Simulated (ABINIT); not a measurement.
# Quasiparticle gap of P2Ru (Pnnm) in ABINIT, part 2 of 3

Wanted: ground state, empty states, screening and self-energy for P2Ru (Pnnm).

ABINIT 10.8.3; LDA and many-body steps on it, plane waves. Known limits of the many-body steps: not at the basis limit; no spin polarisation; d states lean on the start; no spin-orbit coupling; coarse k mesh.

So far. Step 2 (Ground state): The gap is indirect, with the least direct gap 0.49 eV higher.

## (3) Bands along the symmetry lines

Level of this step: DFT, LDA, plane waves, norm-conserving pseudopotentials (ABINIT).

The cheap functional maps the bands first; the places of the edges decide which points the dearer methods must see.

run.abi

```
acell 3*1.0 Angstrom
rprim 
  5.116900000000 0.000000000000 0.000000000000
  0.000000000000 5.891500000000 0.000000000000
  0.000000000000 0.000000000000 2.870900000000
ntypat 2
znucl 15 44
natom 6
typat 1 1 1 1 2 2
xred 
  0.161700000000 0.372700000000 0.000000000000
  0.838300000000 0.627300000000 0.000000000000
  0.661700000000 0.127300000000 0.500000000000
  0.338300000000 0.872700000000 0.500000000000
  0.000000000000 -0.000000000000 0.000000000000
  0.500000000000 0.500000000000 0.500000000000
pp_dirpath "pseudos"
pseudos "P.upf, Ru.upf"
ecut 40
iscf -2
irdden 1
kptopt 0
nkpt 100
kpt 
  0.00000000 0.00000000 0.00000000
  0.06250000 0.00000000 0.00000000
  0.12500000 0.00000000 0.00000000
  0.18750000 0.00000000 0.00000000
  0.25000000 0.00000000 0.00000000
  0.31250000 0.00000000 0.00000000
  0.37500000 0.00000000 0.00000000
  0.43750000 0.00000000 0.00000000
  0.50000000 0.00000000 0.00000000
  0.50000000 0.06250000 0.00000000
  0.50000000 0.12500000 0.00000000
  0.50000000 0.18750000 0.00000000
  0.50000000 0.25000000 0.00000000
  0.50000000 0.31250000 0.00000000
  0.50000000 0.37500000 0.00000000
  0.50000000 0.43750000 0.00000000
  0.50000000 0.50000000 0.00000000
  0.43750000 0.50000000 0.00000000
  0.37500000 0.50000000 0.00000000
  0.31250000 0.50000000 0.00000000
  0.25000000 0.50000000 0.00000000
  0.18750000 0.50000000 0.00000000
  0.12500000 0.50000000 0.00000000
  0.06250000 0.50000000 0.00000000
  0.00000000 0.50000000 0.00000000
  0.00000000 0.43750000 0.00000000
  0.00000000 0.37500000 0.00000000
  0.00000000 0.31250000 0.00000000
  0.00000000 0.25000000 0.00000000
  0.00000000 0.18750000 0.00000000
  0.00000000 0.12500000 0.00000000
  0.00000000 0.06250000 0.00000000
  0.00000000 0.00000000 0.00000000
  0.00000000 0.00000000 0.06250000
  0.00000000 0.00000000 0.12500000
  0.00000000 0.00000000 0.18750000
  0.00000000 0.00000000 0.25000000
  0.00000000 0.00000000 0.31250000
  0.00000000 0.00000000 0.37500000
  0.00000000 0.00000000 0.43750000
  0.00000000 0.00000000 0.50000000
  0.06250000 0.00000000 0.50000000
  0.12500000 0.00000000 0.50000000
  0.18750000 0.00000000 0.50000000
  0.25000000 0.00000000 0.50000000
  0.31250000 0.00000000 0.50000000
  0.37500000 0.00000000 0.50000000
  0.43750000 0.00000000 0.50000000
  0.50000000 0.00000000 0.50000000
  0.50000000 0.06250000 0.50000000
  0.50000000 0.12500000 0.50000000
  0.50000000 0.18750000 0.50000000
  0.50000000 0.25000000 0.50000000
  0.50000000 0.31250000 0.50000000
  0.50000000 0.37500000 0.50000000
  0.50000000 0.43750000 0.50000000
  0.50000000 0.50000000 0.50000000
  0.43750000 0.50000000 0.50000000
  0.37500000 0.50000000 0.50000000
  0.31250000 0.50000000 0.50000000
  0.25000000 0.50000000 0.50000000
  0.18750000 0.50000000 0.50000000
  0.12500000 0.50000000 0.50000000
  0.06250000 0.50000000 0.50000000
  0.00000000 0.50000000 0.50000000
  0.00000000 0.43750000 0.50000000
  0.00000000 0.37500000 0.50000000
  0.00000000 0.31250000 0.50000000
  0.00000000 0.25000000 0.50000000
  0.00000000 0.18750000 0.50000000
  0.00000000 0.12500000 0.50000000
  0.00000000 0.06250000 0.50000000
  0.00000000 0.00000000 0.50000000
  0.50000000 0.00000000 0.00000000
  0.50000000 0.00000000 0.06250000
  0.50000000 0.00000000 0.12500000
  0.50000000 0.00000000 0.18750000
  0.50000000 0.00000000 0.25000000
  0.50000000 0.00000000 0.31250000
  0.50000000 0.00000000 0.37500000
  0.50000000 0.00000000 0.43750000
  0.50000000 0.00000000 0.50000000
  0.00000000 0.50000000 0.00000000
  0.00000000 0.50000000 0.06250000
  0.00000000 0.50000000 0.12500000
  0.00000000 0.50000000 0.18750000
  0.00000000 0.50000000 0.25000000
  0.00000000 0.50000000 0.31250000
  0.00000000 0.50000000 0.37500000
  0.00000000 0.50000000 0.43750000
  0.00000000 0.50000000 0.50000000
  0.50000000 0.50000000 0.00000000
  0.50000000 0.50000000 0.06250000
  0.50000000 0.50000000 0.12500000
  0.50000000 0.50000000 0.18750000
  0.50000000 0.50000000 0.25000000
  0.50000000 0.50000000 0.31250000
  0.50000000 0.50000000 0.37500000
  0.50000000 0.50000000 0.43750000
  0.50000000 0.50000000 0.50000000
istwfk *1
nband 33
nbdbuf 2
tolwfr 1e-08
nstep 40
prtwf 0
prtvol 0
indata_prefix "in"
outdata_prefix "out"
tmpdata_prefix "tmp"
```

Command:

```bash
$ OMP_NUM_THREADS=1 mpirun -n 8 abinit run.abi > log
```

Numbers of over 12 decimals in the logs are rounded to 6 here.

The log of the run:

```text
.Version 10.8.3 of ABINIT. v10.8.2 released Aug 2026.

 Symmetries : space group Pn n m (# 58); Bravais oP (primitive ortho.)
[... echo of the input left out ...]
== DATASET  1 ==================================================================
-   mpi_nproc: 8, omp_nthreads: 1 (-1 if OMP is not activated)

--- !DatasetInfo
iteration_state: {dtset: 1, }
dimensions: {natom: 6, nkpt: 100, mband: 33, nsppol: 1, nspinor: 1, nspden: 1, mpw: 7104, }
cutoff_energies: {ecut:  40.0, pawecutdg:  -1.0, }
electrons: {nelect:   5.20000000E+01, charge:   0.00000000E+00, occopt:   1.00000000E+00, tsmear:   1.00000000E-02, }

 Real(R)+Recip(G) space primitive vectors, cartesian coordinates (Bohr,Bohr^-1):
 R(1)=  9.6695396  0.0000000  0.0000000  G(1)=  0.1034175  0.0000000  0.0000000
 R(2)=  0.0000000 11.1333215  0.0000000  G(2)=  0.0000000  0.0898205  0.0000000
 R(3)=  0.0000000  0.0000000  5.4252147  G(3)=  0.0000000  0.0000000  0.1843245
 Unit cell volume ucvol=  5.8404657E+02 bohr^3
 Angles (23,13,12)=  9.00000000E+01  9.00000000E+01  9.00000000E+01 degrees

 getcut: wavevector=  0.0000  0.0000  0.0000  ngfft=  60  64  32
         ecut(hartree)=     40.000   => boxcut(ratio)=   2.01911

--- Pseudopotential description ------------------------------------------------
- P Generated using ONCVPSP code by D. R. Hamann
- 15.00000   5.00000  180309                  znucl, zion, pspdat
12 -1012 2 -1 1298                            pspcod,pspxc,lmax,lloc,mmax
     nproj     2     2     2
  pspatm : epsatm=    7.03163270
         --- l  ekb(1:nproj) -->
             0    6.795192    1.078292
             1    3.452929    0.907117
             2   -3.024864   -0.802189
 pspatm: atomic psp has been read  and splines computed

- Ru Generated using ONCVPSP code by D. R. Hamann
- 44.00000  16.00000  180309                  znucl, zion, pspdat
12 -1012 2 -1 1548                            pspcod,pspxc,lmax,lloc,mmax
     nproj     2     2     2
  pspatm : epsatm=   20.30498890
         --- l  ekb(1:nproj) -->
[...]
pspatm: atomic psp has been read  and splines computed

--------------------------------------------------------------------------------

================================================================================
 prteigrs : about to open file out_EIG
 Non-SCF case, kpt    1 (  0.00000  0.00000  0.00000), residuals and eigenvalues=
  6.60E-09  4.13E-09  2.48E-09  3.40E-09  2.85E-09  5.12E-09  7.50E-09  3.22E-09
  2.61E-09  2.43E-09  2.78E-09  6.89E-09  8.22E-09  4.23E-09  5.06E-09  3.76E-09
  4.66E-09  4.73E-09  5.26E-09  8.21E-09  7.79E-09  6.46E-09  7.73E-09  7.27E-09
[...]
1.32E-04
 -2.2666E+00 -2.2666E+00 -1.1726E+00 -1.1724E+00 -1.1667E+00 -1.1667E+00
 -1.1609E+00 -1.1607E+00 -1.2940E-01 -5.9826E-02  2.9189E-02  5.0547E-02
  1.4242E-01  1.8296E-01  2.0205E-01  2.3405E-01  2.4857E-01  2.7797E-01
[...]
Non-SCF case, kpt  100 (  0.50000  0.50000  0.50000), residuals and eigenvalues=
[...]
2.5479E-01  2.5479E-01  3.1196E-01  3.1196E-01  3.2962E-01  3.2962E-01
  3.7525E-01  3.7525E-01  4.4271E-01  4.4271E-01  4.8544E-01  4.8544E-01
[...]
--- !ResultsGS
iteration_state: {dtset: 1, }
comment   : Summary of ground state results
lattice_vectors:
- [  9.6695396,   0.0000000,   0.0000000, ]
- [  0.0000000,  11.1333215,   0.0000000, ]
- [  0.0000000,   0.0000000,   5.4252147, ]
lattice_lengths: [   9.66954,   11.13332,    5.42521, ]
lattice_angles: [ 90.000,  90.000,  90.000, ] # degrees, (23, 13, 12)
lattice_volume:   5.8404657E+02
convergence: {deltae:  0.000E+00, res2:  0.000E+00, residm:  9.994E-09, diffor:  0.000E+00, }
etotal    :  -2.30240531E+02
entropy   :   0.00000000E+00
fermie    :   3.85960023E-01
cartesian_stress_tensor: null
pressure_GPa: null
xred      :
- [  1.6170E-01,   3.7270E-01,   0.0000E+00,  P]
- [  8.3830E-01,   6.2730E-01,   0.0000E+00,  P]
- [  6.6170E-01,   1.2730E-01,   5.0000E-01,  P]
- [  3.3830E-01,   8.7270E-01,   5.0000E-01,  P]
- [  0.0000E+00,   0.0000E+00,   0.0000E+00, Ru]
- [  5.0000E-01,   5.0000E-01,   5.0000E-01, Ru]
cartesian_forces: null
force_length_stats: {min: null, max: null, mean: null, }

 Integrated electronic density in atomic spheres:
 ------------------------------------------------
 Atom  Sphere_radius  Integrated_density
[...]
================================================================================

 ----iterations are completed or convergence reached----

 Mean square residual over all n,k,spin=   53.743E-10; max=  99.937E-10
 reduced coordinates (array xred) for    6 atoms
[...]
0.000000000000      0.000000000000      0.000000000000
       0.500000000000      0.500000000000      0.500000000000

 cartesian coordinates (angstrom) at end:
    1      0.827403     2.195762     0.000000
    2      4.289497     3.695738     0.000000
    3      3.385853     0.749988     1.435450
    4      1.731047     5.141512     1.435450
    5      0.000000     0.000000     0.000000
    6      2.558450     2.945750     1.435450
 length scales=  1.889726125908  1.889726125908  1.889726125908 bohr
              =  1.000000000000  1.000000000000  1.000000000000 angstroms
 prteigrs : about to open file out_EIG
 Eigenvalues (hartree) for nkpt= 100  k points:
 kpt#   1, nband= 33, wtk=  1.00000, kpt=  0.0000  0.0000  0.0000 (reduced coord)
[...]
kpt#   2, nband= 33, wtk=  1.00000, kpt=  0.0625  0.0000  0.0000 (reduced coord)
[...]
kpt#   3, nband= 33, wtk=  1.00000, kpt=  0.1250  0.0000  0.0000 (reduced coord)
[...]
kpt#  99, nband= 33, wtk=  1.00000, kpt=  0.5000  0.5000  0.4375 (reduced coord)
[...]
0.57530
 kpt# 100, nband= 33, wtk=  1.00000, kpt=  0.5000  0.5000  0.5000 (reduced coord)
[...]
0.23497    0.23497    0.25479    0.25479    0.31196    0.31196    0.32962    0.32962
   0.37525    0.37525    0.44271    0.44271    0.48544    0.48544    0.56193    0.56262
   0.58082

== END DATASET(S) ==============================================================
================================================================================

 -outvars: echo values of variables after computation  --------
            nband          33
             nkpt         100
          spgroup          58
 [... the other variables as echoed above ...]

 Calculation completed.
```

The job ended after 38 s (8 MPI ranks of AMD EPYC 9R45, shared host; peak memory 0.98 GiB).

This step gave:

```
gap                        : 0.4607 eV
k of the valence top       : 0, 0.5, 0.5
k of the conduction bottom : 0, 0, 0.25
least direct gap           : 1.239 eV
```

The gap is 0.461 eV, as in the run before at this level.

Electronic bands along the path, in eV, zero at the top of the highest filled band:

| point | band 23 | band 24 | band 25 | band 26 | band 27 | band 28 | band 29 | band 30 |
| --- | --- | --- | --- | --- | --- | --- | --- | --- |
| Γ | -1.21 | -0.83 | -0.53 | -0.27 | 1.57 | 3.08 | 3.45 | 3.96 |
| halfway | -1.00 | -0.87 | -0.59 | -0.35 | 2.28 | 3.11 | 3.62 | 4.32 |
| X | -1.05 | -1.05 | -0.51 | -0.51 | 3.81 | 3.81 | 3.86 | 3.86 |
| halfway | -1.04 | -1.04 | -0.45 | -0.45 | 3.24 | 3.24 | 3.96 | 3.96 |
| S | -0.50 | -0.50 | -0.40 | -0.40 | 2.62 | 2.62 | 4.11 | 4.11 |
| halfway | -0.98 | -0.98 | -0.49 | -0.49 | 2.92 | 2.92 | 3.20 | 3.20 |
| Y | -0.62 | -0.62 | -0.62 | -0.62 | 2.77 | 2.77 | 3.07 | 3.07 |
| halfway | -1.13 | -0.82 | -0.59 | -0.44 | 2.00 | 3.10 | 3.24 | 3.58 |
| Γ | -1.21 | -0.83 | -0.53 | -0.27 | 1.57 | 3.08 | 3.45 | 3.96 |
| halfway | -1.37 | -1.31 | -1.06 | -0.88 | 0.46 | 0.80 | 3.12 | 3.19 |
| Z | -1.08 | -1.08 | -0.90 | -0.90 | 1.16 | 1.16 | 3.03 | 3.03 |
| halfway | -1.66 | -1.66 | -1.11 | -1.11 | 1.68 | 1.68 | 3.06 | 3.06 |
| U | -2.07 | -2.07 | -1.24 | -1.24 | 2.04 | 2.04 | 3.32 | 3.32 |
| halfway | -1.58 | -1.58 | -0.72 | -0.72 | 1.84 | 1.84 | 2.93 | 2.93 |
| R | -1.53 | -1.53 | -0.29 | -0.29 | 1.54 | 1.54 | 2.71 | 2.71 |
| halfway | -1.56 | -1.56 | -0.53 | -0.53 | 1.43 | 1.43 | 2.66 | 2.66 |
| T | -1.95 | -1.95 | 0.00 | 0.00 | 1.34 | 1.34 | 1.92 | 1.92 |
| halfway | -1.35 | -1.35 | -1.04 | -1.04 | 1.26 | 1.26 | 2.63 | 2.63 |
| Z | -1.08 | -1.08 | -0.90 | -0.90 | 1.16 | 1.16 | 3.03 | 3.03 |
| jump to X | -1.05 | -1.05 | -0.51 | -0.51 | 3.81 | 3.81 | 3.86 | 3.86 |
| halfway | -1.54 | -1.54 | -1.21 | -1.21 | 1.86 | 1.86 | 2.91 | 2.91 |
| U | -2.07 | -2.07 | -1.24 | -1.24 | 2.04 | 2.04 | 3.32 | 3.32 |
| jump to Y | -0.62 | -0.62 | -0.62 | -0.62 | 2.77 | 2.77 | 3.07 | 3.07 |
| halfway | -1.47 | -1.47 | -0.25 | -0.25 | 1.11 | 1.11 | 3.36 | 3.36 |
| T | -1.95 | -1.95 | 0.00 | 0.00 | 1.34 | 1.34 | 1.92 | 1.92 |
| jump to S | -0.50 | -0.50 | -0.40 | -0.40 | 2.62 | 2.62 | 4.11 | 4.11 |

## (4) Empty states on the mesh, 2×2×4 mesh, 99 bands

The sums over transitions need many empty states on a uniform mesh; this step solves for them.

run.abi

```
acell 3*1.0 Angstrom
rprim 
  5.116900000000 0.000000000000 0.000000000000
  0.000000000000 5.891500000000 0.000000000000
  0.000000000000 0.000000000000 2.870900000000
ntypat 2
znucl 15 44
natom 6
typat 1 1 1 1 2 2
xred 
  0.161700000000 0.372700000000 0.000000000000
  0.838300000000 0.627300000000 0.000000000000
  0.661700000000 0.127300000000 0.500000000000
  0.338300000000 0.872700000000 0.500000000000
  0.000000000000 -0.000000000000 0.000000000000
  0.500000000000 0.500000000000 0.500000000000
pp_dirpath "pseudos"
pseudos "P.upf, Ru.upf"
ecut 40
ngkpt 2 2 4
nshiftk 1
shiftk 0 0 0
kptopt 1
chksymbreak 0
iscf -2
irdden 1
istwfk *1
nband 99
nbdbuf 8
tolwfr 1e-09
nstep 60
prtvol 0
indata_prefix "in"
outdata_prefix "out"
tmpdata_prefix "tmp"
```

The log of the run:

```text
.Version 10.8.3 of ABINIT. v10.8.2 released Aug 2026.

 Symmetries : space group Pn n m (# 58); Bravais oP (primitive ortho.)
[... echo of the input left out ...]
== DATASET  1 ==================================================================
-   mpi_nproc: 8, omp_nthreads: 1 (-1 if OMP is not activated)
-    --> not optimal distribution: autoparal keyword recommended in input file <--

--- !DatasetInfo
iteration_state: {dtset: 1, }
dimensions: {natom: 6, nkpt: 12, mband: 99, nsppol: 1, nspinor: 1, nspden: 1, mpw: 7104, }
cutoff_energies: {ecut:  40.0, pawecutdg:  -1.0, }
electrons: {nelect:   5.20000000E+01, charge:   0.00000000E+00, occopt:   1.00000000E+00, tsmear:   1.00000000E-02, }

 Real(R)+Recip(G) space primitive vectors, cartesian coordinates (Bohr,Bohr^-1):
 R(1)=  9.6695396  0.0000000  0.0000000  G(1)=  0.1034175  0.0000000  0.0000000
 R(2)=  0.0000000 11.1333215  0.0000000  G(2)=  0.0000000  0.0898205  0.0000000
 R(3)=  0.0000000  0.0000000  5.4252147  G(3)=  0.0000000  0.0000000  0.1843245
 Unit cell volume ucvol=  5.8404657E+02 bohr^3
 Angles (23,13,12)=  9.00000000E+01  9.00000000E+01  9.00000000E+01 degrees

 getcut: wavevector=  0.0000  0.0000  0.0000  ngfft=  60  64  32
         ecut(hartree)=     40.000   => boxcut(ratio)=   2.01911

--- Pseudopotential description ------------------------------------------------
- P Generated using ONCVPSP code by D. R. Hamann
- 15.00000   5.00000  180309                  znucl, zion, pspdat
12 -1012 2 -1 1298                            pspcod,pspxc,lmax,lloc,mmax
     nproj     2     2     2
  pspatm : epsatm=    7.03163270
         --- l  ekb(1:nproj) -->
             0    6.795192    1.078292
             1    3.452929    0.907117
             2   -3.024864   -0.802189
 pspatm: atomic psp has been read  and splines computed

- Ru Generated using ONCVPSP code by D. R. Hamann
- 44.00000  16.00000  180309                  znucl, zion, pspdat
12 -1012 2 -1 1548                            pspcod,pspxc,lmax,lloc,mmax
     nproj     2     2     2
  pspatm : epsatm=   20.30498890
         --- l  ekb(1:nproj) -->
[...]
pspatm: atomic psp has been read  and splines computed

--------------------------------------------------------------------------------

================================================================================
 prteigrs : about to open file out_EIG
 Non-SCF case, kpt    1 (  0.00000  0.00000  0.00000), residuals and eigenvalues=
  2.54E-10  2.41E-10  3.10E-10  9.48E-10  2.15E-10  2.38E-10  2.21E-10  1.93E-10
  9.34E-10  8.80E-10  8.44E-10  2.58E-10  3.73E-10  3.31E-10  2.33E-10  9.49E-10
  8.51E-10  3.60E-10  2.60E-10  4.55E-10  3.14E-10  2.55E-10  2.47E-10  2.14E-10
[...]
-2.2666E+00 -2.2666E+00 -1.1726E+00 -1.1724E+00 -1.1667E+00 -1.1667E+00
 -1.1609E+00 -1.1607E+00 -1.2940E-01 -5.9826E-02  2.9189E-02  5.0547E-02
  1.4242E-01  1.8296E-01  2.0205E-01  2.3405E-01  2.4857E-01  2.7797E-01
[...]
1.6684E+00  1.6730E+00  1.6860E+00  1.7036E+00  1.7269E+00  1.7280E+00
  1.7420E+00  1.7436E+00  1.7710E+00  1.7997E+00  1.8015E+00  1.8225E+00
[...]
prteigrs : prtvol=0 or 1, do not print more k-points.

--- !ResultsGS
iteration_state: {dtset: 1, }
comment   : Summary of ground state results
lattice_vectors:
- [  9.6695396,   0.0000000,   0.0000000, ]
- [  0.0000000,  11.1333215,   0.0000000, ]
- [  0.0000000,   0.0000000,   5.4252147, ]
lattice_lengths: [   9.66954,   11.13332,    5.42521, ]
lattice_angles: [ 90.000,  90.000,  90.000, ] # degrees, (23, 13, 12)
lattice_volume:   5.8404657E+02
convergence: {deltae:  0.000E+00, res2:  0.000E+00, residm:  9.996E-10, diffor:  0.000E+00, }
etotal    :  -2.30240531E+02
entropy   :   0.00000000E+00
fermie    :   3.85960023E-01
cartesian_stress_tensor: null
pressure_GPa: null
xred      :
- [  1.6170E-01,   3.7270E-01,   0.0000E+00,  P]
- [  8.3830E-01,   6.2730E-01,   0.0000E+00,  P]
- [  6.6170E-01,   1.2730E-01,   5.0000E-01,  P]
- [  3.3830E-01,   8.7270E-01,   5.0000E-01,  P]
- [  0.0000E+00,   0.0000E+00,   0.0000E+00, Ru]
- [  5.0000E-01,   5.0000E-01,   5.0000E-01, Ru]
cartesian_forces: null
force_length_stats: {min: null, max: null, mean: null, }

 Integrated electronic density in atomic spheres:
 ------------------------------------------------
 Atom  Sphere_radius  Integrated_density
[...]
================================================================================

 ----iterations are completed or convergence reached----

 Mean square residual over all n,k,spin=   50.753E-11; max=  99.959E-11
 reduced coordinates (array xred) for    6 atoms
[...]
0.500000000000      0.500000000000      0.500000000000

 cartesian coordinates (angstrom) at end:
    1      0.827403     2.195762     0.000000
    2      4.289497     3.695738     0.000000
    3      3.385853     0.749988     1.435450
    4      1.731047     5.141512     1.435450
    5      0.000000     0.000000     0.000000
    6      2.558450     2.945750     1.435450
 length scales=  1.889726125908  1.889726125908  1.889726125908 bohr
              =  1.000000000000  1.000000000000  1.000000000000 angstroms
 prteigrs : about to open file out_EIG
 Eigenvalues (hartree) for nkpt=  12  k points:
 kpt#   1, nband= 99, wtk=  0.06250, kpt=  0.0000  0.0000  0.0000 (reduced coord)
[...]
1.55608    1.56667    1.64362    1.66012    1.66836    1.67305    1.68603    1.70360
   1.72691    1.72801    1.74197    1.74361    1.77097    1.79967    1.80150    1.82253
   1.85797    1.85807    1.88857
 prteigrs : prtvol=0 or 1, do not print more k-points.

== END DATASET(S) ==============================================================
================================================================================

 -outvars: echo values of variables after computation  --------
            nband          99
             nkpt          12
          spgroup          58
 [... the other variables as echoed above ...]

 Calculation completed.
```

Wall time 23 s (8 MPI ranks); peak memory 0.78 GiB.

Numbers from this step:

```
gap                                                           : 0.4607 eV
k of the valence top                                          : 0, 0.5, 0.5
k of the conduction bottom                                    : 0, 0, 0.25
least direct gap                                              : 1.336 eV
k points computed                                             : 12
lowest point of the top converged band, above the valence top : 36.36 eV
```

On this mesh the gap is 0.461 eV.

(Continued in part 3 of 3.)

[Paths, hosts, dates, memory and timing lines, banners, echoed tables and standing remarks are left out of the program output.]

[Logs are printed without paths, hosts, clocks, repeated set-up lines and the standing remarks that a program may print on its own settings, such as how far it seeks lower states.]

[Runs of the session that timed out or met a known fault of the program may be left out.]

[Hosts, paths, dates, database ids (printed as entryN), source tags and the programs' standing remarks are cut or masked in the printed files.]

[G0W0 gaps are taken among the corrected bands and points alone; a level outside them can change the order at an edge.]

[Where the unnamed code stands beside ABINIT at settings called matched, ABINIT's density can come from a denser mesh and the files from another edition; pairs whose starting gaps differed by over 0.03 eV were left out, so agreement reads better than it is.]
